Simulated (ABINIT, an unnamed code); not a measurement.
# Nb (Im-3m): electron-phonon coupling, part 6 of 7

Wanted: the coupling constant λ of Nb (Im-3m) at ambient pressure.

ABINIT 10.8.3; DFT PBE, scalar-relativistic, plane waves, PseudoDojo norm-conserving pseudopotentials.

So far, electron-phonon coupling constant: step 10 (electron-phonon sums) 1.03; step 11 (integration Gaussian, broadening 0.005 Ha) 1.08. Also logarithmic mean frequency weighted by the coupling (K): step 10 178; step 11 177. The relaxed cell has a = 3.311 Å (conventional setting).

The database entry behind the starting cell differs from later determinations by our own check (about 0.8 % long, hydrogen-cycled sample), so it need not match the best structure at ambient conditions.

### 12. Electron-phonon sums

The same sum with Gaussians of 0.27 eV shows how far λ hangs on the way of summing.

The input, eph.abi:

```
# electron-phonon driver
optdriver 7
eph_task 1
getwfk_filepath "nscfo_WFK"
getddb_filepath "all_DDB"
getdvdb_filepath "all_DVDB"
ddb_ngqpt 6 6 6
eph_intmeth 1
eph_fsmear 0.01
eph_fsewin 0.15
symdynmat 0
dipdip 0
dipquad 0
quadquad 0
ph_ngqpt 18 18 18
ph_nqshift 1
ph_qshift 0.0 0.0 0.0
ph_intmeth 1
ph_smear 3.0 meV
ph_ndivsm 8
ph_nqpath 6
ph_qpath 
    0.0 0.0 0.0
    0.5 -0.5 0.5
    0.0 0.0 0.5
    0.0 0.0 0.0
    0.25 0.25 0.25
    0.5 -0.5 0.5
prtphdos 0

# basis, mesh and filling
ecut 37.0
ngkpt 24 24 24
nshiftk 1
shiftk 0.0 0.0 0.0
istwfk *1
occopt 7
tsmear 0.01
nband 12
nstep 100
diemac 1000000.0
prtebands 0
prtgsr 0

# cell and atoms
acell 5.418348829 5.418348829 5.418348829
rprim 
    -0.5773502692 0.5773502692 0.5773502692
    0.5773502692 -0.5773502692 0.5773502692
    0.5773502692 0.5773502692 -0.5773502692
ntypat 1
znucl 41
natom 1
typat 1
xred 
    0.0 0.0 0.0
pp_dirpath "./pseudo"
pseudos "Nb.upf"
```

Command:

```sh
$ OMP_NUM_THREADS=1 mpirun -n 16 abinit eph.abi > eph.log
```

eph.abo, the main output file:

```text
[banners, grids, parts of the stress and lines that vanish by symmetry left out]
- input  file    -> eph.abi
- output file    -> eph.abo
- root for input  files -> ephi
[...]
Symmetries : space group Im -3 m (#229); Bravais cI (body-center cubic)
[...]
mpw =        1337          nfft =       27000          nkpt =         413
[...]
== DATASET  1 ==================================================================
[...]
cutoff_energies: {ecut:  37.0, pawecutdg:  -1.0, }
[...]
Total number of k-points in the full mesh: 13824
[...]
lambda=   0.9525
[...]
fcart      0.0000000000E+00  0.0000000000E+00  0.0000000000E+00
           strten      0.0000000000E+00  0.0000000000E+00  0.0000000000E+00
================================================================================

[key lines of the parts left out:]
Fermi level:   1.43302296E+01 (eV)
```

Read from the output:

| Item | Value |
| --- | --- |
| electron-phonon coupling constant | 0.9525 |
| logarithmic mean frequency weighted by the coupling | 177.1 K |

Couplings of single modes at the solved wavevectors; frequencies and widths converted from Hartree. Mode couplings, the first 40 of 45 rows:

```
        q (fractions)  mode  frequency (cm⁻¹)  lambda  linewidth (GHz)
           0.1667 0 0     1              42.9  0.8343            28.31
           0.1667 0 0     2              62.6  0.3682            26.63
           0.1667 0 0     3             104.9  0.2638            53.56
           0.3333 0 0     1             115.5  0.2147            52.81
           0.3333 0 0     2             121.9   0.184            50.41
           0.3333 0 0     3             161.3  0.3749            179.9
              0.5 0 0     1             141.9  0.2788            103.6
              0.5 0 0     2             172.3  0.1889            103.5
              0.5 0 0     3             185.9  0.4869            310.4
      0.1667 0.1667 0     1              78.4  0.7214            81.82
      0.1667 0.1667 0     2               102  0.2689            51.62
      0.1667 0.1667 0     3             162.1  0.2001            96.97
      0.3333 0.1667 0     1               136   0.324            110.6
      0.3333 0.1667 0     2             139.1  0.3124            111.5
      0.3333 0.1667 0     3             193.4  0.2027            139.9
      0.3333 0.3333 0     1             124.5  0.5168            147.9
      0.3333 0.3333 0     2             171.9  0.2413            131.6
      0.3333 0.3333 0     3             171.9  0.2413            131.6
 0.1667 0.1667 0.1667     1             123.5  0.3511            98.79
 0.1667 0.1667 0.1667     2             123.5  0.3511            98.79
 0.1667 0.1667 0.1667     3             192.7  0.1582            108.4
 0.3333 0.1667 0.1667     1             151.2   0.305            128.7
 0.3333 0.1667 0.1667     2             159.8  0.2614            123.2
 0.3333 0.1667 0.1667     3             177.9  0.2482              145
-0.1667 0.1667 0.1667     1              56.6   1.081            63.95
-0.1667 0.1667 0.1667     2              56.6   1.081            63.95
-0.1667 0.1667 0.1667     3             159.9  0.1446            68.22
-0.3333 0.3333 0.1667     1               123  0.4281            119.4
-0.3333 0.3333 0.1667     2             127.1  0.3057            91.11
-0.3333 0.3333 0.1667     3             188.1  0.2085            136.1
       0.5 0.5 0.1667     1             142.3  0.3515            131.3
       0.5 0.5 0.1667     2             180.2  0.1208            72.42
       0.5 0.5 0.1667     3             188.4   0.353            231.1
   -0.3333 0.5 0.1667     1             145.7  0.3941            154.3
   -0.3333 0.5 0.1667     2             166.3  0.2523            128.7
   -0.3333 0.5 0.1667     3             194.5  0.2352            164.1
-0.3333 0.3333 0.3333     1             173.3  0.2259            125.2
-0.3333 0.3333 0.3333     2             173.3  0.2259            125.2
-0.3333 0.3333 0.3333     3             186.1  0.3039            194.1
       0.5 0.5 0.3333     1             175.7   0.279            158.9
```

ω_log is not in the output file: it is worked out here from the mode couplings with the weights of the stars. The run also writes an interpolated α²F; it is smeared by 3 meV, which distorts soft spectra, and is not used here.

λ sums to 0.95 on the q mesh, where the acoustic modes at Γ count as zero, against 1.0 by tetrahedra; the strongest single coupling, 1.1, is that of mode 1 at q = (-0.1667 0.1667 0.1667).

### 13. The ways of summing compared

On a dense enough mesh, tetrahedra and narrow Gaussians give the same coupling.

λ by way of summing:

```
Fermi-surface sums  lambda (q mesh)  ω_log (K)
        tetrahedra            1.032      178.1
 Gaussian 0.005 Ha            1.079      176.9
  Gaussian 0.01 Ha           0.9525      177.1
```

On the q mesh λ spans 0.95 to 1.1, so the totals agree within 13 %; the q mesh is not tested by this.

### 14. An estimate of Tc

The McMillan formula in Allen and Dynes' form turns λ and ω_log into an estimate; the Coulomb term μ* isn't computed, so a range is typed.

From lambda and omega_log of the tetrahedron sum on the q mesh; mu* is typed. Tc by μ*:

```
 mu*  Tc (K)
 0.1      13
0.13    11.2
0.16    9.53
```

With λ = 1.0 (the sum on the mesh) the estimate falls from 13 to 9.5 K over the range of μ*; Tc hangs exponentially on λ, whose q mesh was not tested.

[end of part 6 of 7]

[Host names and launcher messages were left out of these logs when they were recorded.]

[Logs are printed without paths, hosts, clocks, repeated set-up lines and the standing remarks that a program may print on its own settings, such as how far it seeks lower states.]

[Hosts, paths, dates, database ids (printed as entryN), source tags and the programs' standing remarks are cut or masked in the printed files.]
